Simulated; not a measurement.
## KF (Fm-3m): Ba_K, q = +1

How does the lattice of KF (Fm-3m) respond to Ba_K at charge +1, and which states lie at the filling edge? The model is a cell of 54 host atoms with 1 K taken out and 1 Ba put in.

Calculated with an electronic-structure code; plane-wave PAW DFT, PBEsol and HSE06; relaxation and single points of a defect supercell at fixed charge in a uniform background.

## (1) The starting structure

The cell holds 54 atoms: 26 K, 27 F and 1 Ba. Its edges and angles: a = 11.262 Å, b = 11.262 Å, c = 11.262 Å, α = 60.0°, β = 60.0°, γ = 60.0°. It derives from KF (space group Fm-3m). Nearest the centre at fractional (0.667, 0.667, 0.333): Ba51 at 0.00 Å, F28 at 2.65 Å, F34 at 2.65 Å, F32 at 2.65 Å, F44 at 2.65 Å, F46 at 2.65 Å, F50 at 2.65 Å, K13 at 3.75 Å. The cell carries charge +1.

Structure file:

```xyz
54
Lattice="0.0000 7.9632 7.9632 7.9632 0.0000 7.9632 7.9632 7.9632 0.0000" Properties=species:S:1:pos:R:3 pbc="T T T"
K     0.0000    0.0000    0.0000
F     2.6544    2.6544    2.6544
K     2.6544    2.6544    0.0000
F     5.3088    5.3088    2.6544
K     5.3088    5.3088    0.0000
F     7.9632    7.9632    2.6544
K     2.6544    0.0000    2.6544
F     5.3088    2.6544    5.3088
K     5.3088    2.6544    2.6544
F     7.9632    5.3088    5.3088
K     7.9632    5.3088    2.6544
F    10.6177    7.9632    5.3088
K     5.3088    0.0000    5.3088
F     7.9632    2.6544    7.9632
K     7.9632    2.6544    5.3088
F    10.6177    5.3088    7.9632
K    10.6177    5.3088    5.3088
F    13.2721    7.9632    7.9632
K     0.0000    2.6544    2.6544
F     2.6544    5.3088    5.3088
K     2.6544    5.3088    2.6544
F     5.3088    7.9632    5.3088
K     5.3088    7.9632    2.6544
F     7.9632   10.6177    5.3088
K     2.6544    2.6544    5.3088
F     5.3088    5.3088    7.9632
K     5.3088    5.3088    5.3088
F     7.9632    7.9632    7.9632
K     7.9632    7.9632    5.3088
F    10.6177   10.6177    7.9632
K     5.3088    2.6544    7.9632
F     7.9632    5.3088   10.6177
K     7.9632    5.3088    7.9632
F    10.6177    7.9632   10.6177
K    10.6177    7.9632    7.9632
F    13.2721   10.6177   10.6177
K     0.0000    5.3088    5.3088
F     2.6544    7.9632    7.9632
K     2.6544    7.9632    5.3088
F     5.3088   10.6177    7.9632
K     5.3088   10.6177    5.3088
F     7.9632   13.2721    7.9632
K     2.6544    5.3088    7.9632
F     5.3088    7.9632   10.6177
K     5.3088    7.9632    7.9632
F     7.9632   10.6177   10.6177
K     7.9632   10.6177    7.9632
F    10.6177   13.2721   10.6177
K     5.3088    5.3088   10.6177
F     7.9632    7.9632   13.2721
Ba    7.9632    7.9632   10.6177
F    10.6177   10.6177   13.2721
K    10.6177   10.6177   10.6177
F    13.2721   13.2721   13.2721
```

Screening for the image-charge correction: ε∞ = 2.02, ε0 = 6.21, from a response run on this crystal (DFPT, PBEsol) at that run's own cell.

The cell's shortest repeat is 11.3 Å.

## (2) Geometry, PBEsol

Each atom starts 0.05 Å or so off its site in a random direction: a symmetric start keeps its symmetry, and would miss off-centre moves and Jahn–Teller distortions. Forces are taken at one point at (¼, ¼, ¼). The cell holds 1 electron fewer than the neutral one, with a uniform background that keeps it neutral on the whole.

qp1.relax/input.yaml

```yaml
crystal:
  lattice:
    - [0.0, 2.6544134, 2.6544134]
    - [2.6544134, 0.0, 2.6544134]
    - [2.6544134, 2.6544134, 0.0]
  atoms:
    - { symbol: K, position: [0.0, 0.0, 0.0] }
    - { symbol: F, position: [0.5, 0.5, 0.5] }
  supercell: [3, 3, 3]
  defects: [{ substitution: { at: 50, symbol: Ba } }]
total_charge: 1
basis:
  ecutwfc: 420
  xc_grid: 2
hamiltonian:
  xc: pbesol
  pseudopotentials: { kind: paw, paw: { folder: soft_1 }, xc_functional: pbe }
kpoints:
  mp_grid: { grid: [1, 1, 1], shift: [0.25, 0.25, 0.25] }
scf:
  occupations: { method: fixed }
  max_iter: 80
output:
  forces: true
  charged_corrections:
    epsilon: 2.02
    static_epsilon: 6.21
    defect_position: [0.666667, 0.666667, 0.333333]
relax:
  f_tol: 0.02
  max_steps: 60
  random_displacement: { amplitude: 0.05, seed: 6285 }
checkpoint:
  write: "../qp1.relax.run"
  compress: false
  write_wavefunctions: true
  write_every: 100000
```

The run is started by

```bash
dft run input.yaml --threads 4 --pin off --max-ram 14131MiB --backend cpu --events-out ev --progress --plain --runs-dir out
```

Numbers of over 12 decimals in the logs are rounded to 6 here.

The program printed:

```text
[... repeated set-up lines and file paths are left out, and long positions are rounded to six places ...]
Engine: dft, aarch64-unknown-linux-gnu
Pseudopotentials: kind: paw
Pseudopotential: K, paw, valence charge 9, recommended cutoff 420 eV (normal), soft_1/K.paw
Pseudopotential: F, paw, valence charge 7, recommended cutoff 420 eV (normal), soft_1/F.paw
Pseudopotential: Ba, paw, valence charge 10, recommended cutoff 420 eV (normal), soft_1/Ba.paw
Functional definition: PBEsol
  exchange = pbesol_x
  correlation = pbesol_c
Crystal: 54 atoms, lattice volume = 1009.949 Å³
Basis set: ecut = 420 eV, 19795 PW (Γ), exchange–correlation on 160×160×160 points (8 copies of the dense FFT grid, shifted against one another)
Bands: 270, of which v1, the nominal top of the filled ones, is band 216 counted from 1 (215 counted from 0)
Symmetry: 1 space group operations
k-points: 1
Non-local potential: K, projectors of the file, l = 0: 3, l = 1: 2, l = 2: 2
Non-local potential: F, projectors of the file, l = 0: 2, l = 1: 2, l = 2: 1
Non-local potential: Ba, projectors of the file, l = 0: 3, l = 1: 2, l = 2: 2, l = 3: 2
PAW form: soft (Blöchl's): semilocal exchange-correlation on the pseudo side does not see the compensation charge
PAW frozen core: K, regenerated for the run's functional, and the local potential with it (the file was generated under x = pbe(κ = 0.804, μ = 0.219515), c = pbe(β = 0.066725))
PAW frozen core: F, regenerated for the run's functional, and the local potential with it (the file was generated under x = pbe(κ = 0.804, μ = 0.219515), c = pbe(β = 0.066725))
PAW frozen core: Ba, regenerated for the run's functional, and the local potential with it (the file was generated under x = pbe(κ = 0.804, μ = 0.219515), c = pbe(β = 0.066725))
PAW one-centre angular grid: K, 110 points (default); XC on 64 Gauss nodes
PAW one-centre angular grid: F, 110 points (default); XC on 64 Gauss nodes
PAW one-centre angular grid: Ba, 194 points (default); XC on 64 Gauss nodes
Initial density: superposition of atomic densities (chi_scale 0.1, normalization cell, long waves kept (reshape's long-wave potential 0.09 eV rms))
Initial wavefunctions: pseudopotential atomic-orbital guess
Functional: x = pbesol(κ = 0.804, μ = 0.123457), c = pbesol(β = 0.046)
SCF iter   1: F=—  HF=-67057.882543 eV  |F-HF|=—  |Δ(HF+E_count)|=         —  Δρ=2.08e-1  dr2=3.82e2  ethr=3.10e-3  ⟨swp⟩=6.0  Hψ=863  notcnv=0  defer=50
preconditioner: auto → Resta (q_TF=auto, 2.368 Å⁻¹)  ε∞=3.3  [insulator: Δε(μ)=2.416 eV  Ē_g=15.078 eV  n_scr=258 (ndim 8)  ℏωp=22.7 eV  f_vac=0.000  ε∞_Penn≈3.3]
SCF iter   2: F=—  HF=-66984.467394 eV  |F-HF|=—  |Δ(HF+E_count)|=    7.34e1  Δρ=1.04e-1  dr2=6.01e1  ethr=3.10e-3  ⟨swp⟩=5.0  Hψ=675  notcnv=0  defer=50
SCF iter   3: F=—  HF=-66969.990045 eV  |F-HF|=—  |Δ(HF+E_count)|=    1.45e1  Δρ=2.48e-2  dr2=5.74e0  ethr=3.10e-3  ⟨swp⟩=3.0  Hψ=418  notcnv=0  defer=49
SCF iter   4: F=—  HF=-66969.416084 eV  |F-HF|=—  |Δ(HF+E_count)|=   5.74e-1  Δρ=8.32e-3  dr2=6.62e-1  ethr=1.33e-3  ⟨swp⟩=3.0  Hψ=511  notcnv=0  defer=50
SCF iter   5: F=—  HF=-66969.483551 eV  |F-HF|=—  |Δ(HF+E_count)|=   6.75e-2  Δρ=2.36e-3  dr2=4.03e-2  ethr=1.53e-4  ⟨swp⟩=3.0  Hψ=394  notcnv=0  defer=52
SCF iter   6: F=—  HF=-66969.498319 eV  |F-HF|=—  |Δ(HF+E_count)|=   1.48e-2  Δρ=1.60e-3  dr2=1.71e-2  ethr=9.33e-6  ⟨swp⟩=3.0  Hψ=409  notcnv=0  defer=52
SCF iter   7: F=—  HF=-66969.496503 eV  |F-HF|=—  |Δ(HF+E_count)|=   1.82e-3  Δρ=3.95e-4  dr2=1.85e-3  ethr=3.97e-6  ⟨swp⟩=2.0  Hψ=473  notcnv=0  defer=52
SCF iter   8: F=—  HF=-66969.499484 eV  |F-HF|=—  |Δ(HF+E_count)|=   2.98e-3  Δρ=6.72e-5  dr2=6.45e-5  ethr=4.29e-7  ⟨swp⟩=2.0  Hψ=386  notcnv=0  defer=52
SCF iter   9: F=-66969.499542 eV  HF=-66969.499544 eV  |F-HF|=1.91e-6  |Δ(HF+E_count)|=   5.93e-5  Δρ=2.76e-5  dr2=7.37e-6  ethr=2.31e-9  ⟨swp⟩=4.0  Hψ=786  notcnv=0
SCF 1 converged in 9 iterations: F = -66969.499542 eV  dr2 = 7.37e-6
  greatest PAW one-centre occupation: 0.987 electrons in one spin orbital (limit 2), on the K atom at site 44 (counted from 0), in its partial waves of l = 0
relax step   1: F+E_penalty+E_count = -66969.49954171 eV  Δ(F+E_penalty+E_count) = +0.000e0 eV  max|allowed force component| = 9.014e-1 eV/Å  Δτ_max = 0.0000 Å  (9 SCF iters, dr2 threshold 1.00e-5 eV, accepted)
[... the SCF cycles and remarks between the steps are left out from here to the last step ...]
relax step   2: F+E_penalty+E_count = -66970.00746287 eV  Δ(F+E_penalty+E_count) = -5.079e-1 eV  max|allowed force component| = 6.358e-1 eV/Å  Δτ_max = 0.1949 Å  (7 SCF iters, dr2 threshold 5.08e-5 eV, accepted)
relax step   3: F+E_penalty+E_count = -66970.16277084 eV  Δ(F+E_penalty+E_count) = -1.553e-1 eV  max|allowed force component| = 1.550e-2 eV/Å  Δτ_max = 0.0784 Å  (6 SCF iters, dr2 threshold 2.53e-5 eV, accepted)
iter 1 solved again at ethr=5.76e-10 eV; its pass at ethr=3.10e-3 eV (dr2=2.49e-6 eV) is discarded
SCF iter   1: F=—  HF=-66970.162731 eV  |F-HF|=—  |Δ(HF+E_count)|=         —  Δρ=1.57e-5  dr2=2.49e-6  ethr=5.76e-10  ⟨swp⟩=1.0  Hψ=727  notcnv=0  defer=51
SCF iter   2: F=—  HF=-66970.162770 eV  |F-HF|=—  |Δ(HF+E_count)|=   3.87e-5  Δρ=9.18e-6  dr2=1.09e-6  ethr=5.76e-10  ⟨swp⟩=2.0  Hψ=373  notcnv=0  defer=51
SCF iter   3: F=—  HF=-66970.162772 eV  |F-HF|=—  |Δ(HF+E_count)|=   1.55e-6  Δρ=8.11e-6  dr2=4.37e-7  ethr=2.52e-10  ⟨swp⟩=2.0  Hψ=411  notcnv=0  defer=51
SCF iter   4: F=-66970.162772 eV  HF=-66970.162772 eV  |F-HF|=1.03e-8  |Δ(HF+E_count)|=   2.85e-8  Δρ=1.24e-6  dr2=6.45e-9  ethr=2.31e-11  ⟨swp⟩=2.0  Hψ=890  notcnv=0
SCF 4 converged in 4 iterations: F = -66970.162772 eV  dr2 = 6.45e-9
relax step   4: F+E_penalty+E_count = -66970.16277155 eV  Δ(F+E_penalty+E_count) = -7.067e-7 eV  max|allowed force component| = 1.551e-2 eV/Å  Δτ_max = 0.0000 Å  (4 SCF iters, accepted)
NSCF: frozen V_eff on 1 k-points
the band table was solved once a step of the walk had ended and its energy, with any forces and stress, was formed, with the checks that follow a solve (1176 applications of the Hamiltonian). They found nothing against the state; [...]
SCF converged after 4 iterations
Free energy (F): -66970.162772 eV
Harris-Foulkes:  -66970.162772 eV  (|F-HF|=1.03e-8)
Internal energy: -66970.162772 eV  (E = F + TS)
E sigma→0 (E₀):  -66970.162772 eV
Fermi energy:    1.735923 eV
--- Per-component energies (eV) ---
  E_band       = -3222.041619
  E_kinetic    = 12134.075064
  E_local      = -29537.924944  (includes V_loc(G=0)·N_el)
  E_nonlocal   = 2804.086058
  E_hartree    = 10610.520698
  E_xc         = -5747.854196
  E_vxc        = -7073.671532  (∫ρ·V_xc dr)
  E_paw        = -30263.364964  (= ΣΔE_a)
  E_vpaw       = -2769.667007  (= ΣTr[D̂ρ^β])
  E_aug_tail   = 0.018701  (compensation charges beyond the density's cutoff)
  E_ewald      = -26973.821595
  E_core_change = 4.102407  (= ΣΔE_core)
  E_smearing   = -0.000000  (= −TS)
  E_closure    = -0.000000  (closes the sum)
  E_deformation_potential = 13.355559  (in the stress; not in F)
  Σ components = -66970.162772   (vs F -66970.162772, Δ=0.00e0)
--- Forces (eV/Å), atoms counted from 1 ---
  atom   1  K     -0.00102050    -0.00193298     0.00851937
  atom   2  F     -0.00857511     0.00469309     0.00078033
  [... 25 atoms left out ...]
  atom  28  F     -0.00284203     0.00003136     0.01480533
  [... 3 atoms left out ...]
  atom  32  F     -0.00059672     0.01546083     0.00003382
  atom  33  K     -0.00006255    -0.00463201    -0.00503730
  atom  34  F     -0.01551346     0.00021482    -0.00047014
  [... 9 atoms left out ...]
  atom  44  F      0.01401980    -0.00096911    -0.00054788
  atom  45  K     -0.00737705     0.00535591    -0.00748272
  atom  46  F     -0.00202624    -0.01419655    -0.00006520
  atom  47  K      0.00290475     0.00806803    -0.00439650
  [... 2 atoms left out ...]
  atom  50  F     -0.00272874    -0.00170552    -0.01079646
  atom  51  Ba    -0.00185165    -0.00150581    -0.00444832
  [... 3 atoms left out ...]
  max |Σ_I F_I| component: 4.72e-6 eV/Å
--- Charged-cell corrections in eV (Makov–Payne, q = +1.000 e, ε = 6.210) ---
  F (periodic)     = -66970.162772  (uncorrected; the corrections below are reported, never added to it)
  E_corr1          = +0.333762  (monopole, q²α_M/2εL)
  F Makov-Payne    = -66969.829010  (F + E_corr1; no measured alignment; for a localised charge, not one spread in a band: unchecked)
  no potential alignment in this run, which stands beside a crystal: run the host's input off dft write-host-input, and read the two finished runs by dft place-levels (neither reads a slab, a wire or a sheet, whose cell leaves a vacuum)
--- Band table (eV) ---
  k-point 0: bands = ["-24.1515", "-24.1173", "-24.1069", "-24.1065", [... 262 left out ...] "12.1825", "12.1844", "12.2707", "12.2995"]
--- Relaxed structure (4 steps of the walk, 4 accepted, 0 SCFs on fresh bases) ---
  F+E_penalty+E_count = -66970.16277155 eV   max|allowed force component| = 1.551e-2 eV/Å
  atoms:
    - { symbol: K, position: [-0.000201, 0.000640, -2.903569341218036e-5] }
    - { symbol: F, position: [0.165391, 0.166921, 0.166586] }
    [... 25 atoms left out ...]
    - { symbol: F, position: [0.505047, 0.506161, 0.494497] }
    [... 3 atoms left out ...]
    - { symbol: F, position: [0.505159, 0.827100, 0.173367] }
    - { symbol: K, position: [0.325960, 0.666520, 0.333796] }
    - { symbol: F, position: [0.505033, 0.827298, 0.494593] }
    [... 9 atoms left out ...]
    - { symbol: F, position: [0.826405, 0.506102, 0.173372] }
    - { symbol: K, position: [0.665807, 0.327109, 0.333638] }
    - { symbol: F, position: [0.826332, 0.506098, 0.494537] }
    - { symbol: K, position: [0.665786, 0.326806, 0.673502] }
    [... 2 atoms left out ...]
    - { symbol: F, position: [0.826309, 0.827105, 0.173592] }
    - { symbol: Ba, position: [0.665770, 0.666690, 0.334006] }
    [... 3 atoms left out ...]
```

The job ended after 49 s (4 threads of Arm Neoverse V1, shared host; peak memory 1.8 GiB).

Step by step:

```
step  energy less that of the first step (eV)  largest force component (eV/Å)
   1                                   0.0000                          0.9014
   2                                  -0.5079                          0.6358
   3                                  -0.6632                          0.0155
   4                                  -0.6632                          0.0155
```

The atoms that moved most (Å, from the sites as typed, ahead of the random displacement, the mean shift of all atoms taken out):

```
atom      dx      dy      dz  length
 F44   0.098   0.001   0.001   0.098
 F50   0.002   0.002  -0.098   0.098
 F32   0.000   0.097  -0.001   0.097
 F28   0.002  -0.001   0.097   0.097
 F46   0.001  -0.096   0.000   0.096
 F34  -0.095   0.000  -0.001   0.095
  K9  -0.054   0.052   0.001   0.075
 K53   0.054   0.051   0.002   0.074
```

The largest force component ends at 0.0155 eV/Å, within the tolerance of 0.02 eV/Å. The energy fell by 0.66 eV, counted from the randomly displaced start.

Neighbours of Ba51 at the end:

```
atom  distance (Å)
 F50         2.556
 F46         2.557
 F34         2.558
 F44         2.558
 F32         2.558
 F28         2.558
 K21         3.825
 K37         3.825
 K39         3.825
 K15         3.825
 K47         3.825
 K35         3.826
 K53         3.826
 K45         3.826
 K49         3.827
 K13         3.829
```

(Part 1 of 2 ends here.)

[Logs are printed without paths, hosts, clocks, repeated set-up lines and the standing remarks that a program may print on its own settings, such as how far it seeks lower states.]

[Hosts, paths, dates, database ids (printed as entryN), source tags and the programs' standing remarks are cut or masked in the printed files.]

[A defect's name tells the site on which it was built; relaxed atoms can leave that site.]

[For some hosts the program warned that the k-mesh of the response run may be too coarse for force constants and the static dielectric constant; such warnings are not shown here.]
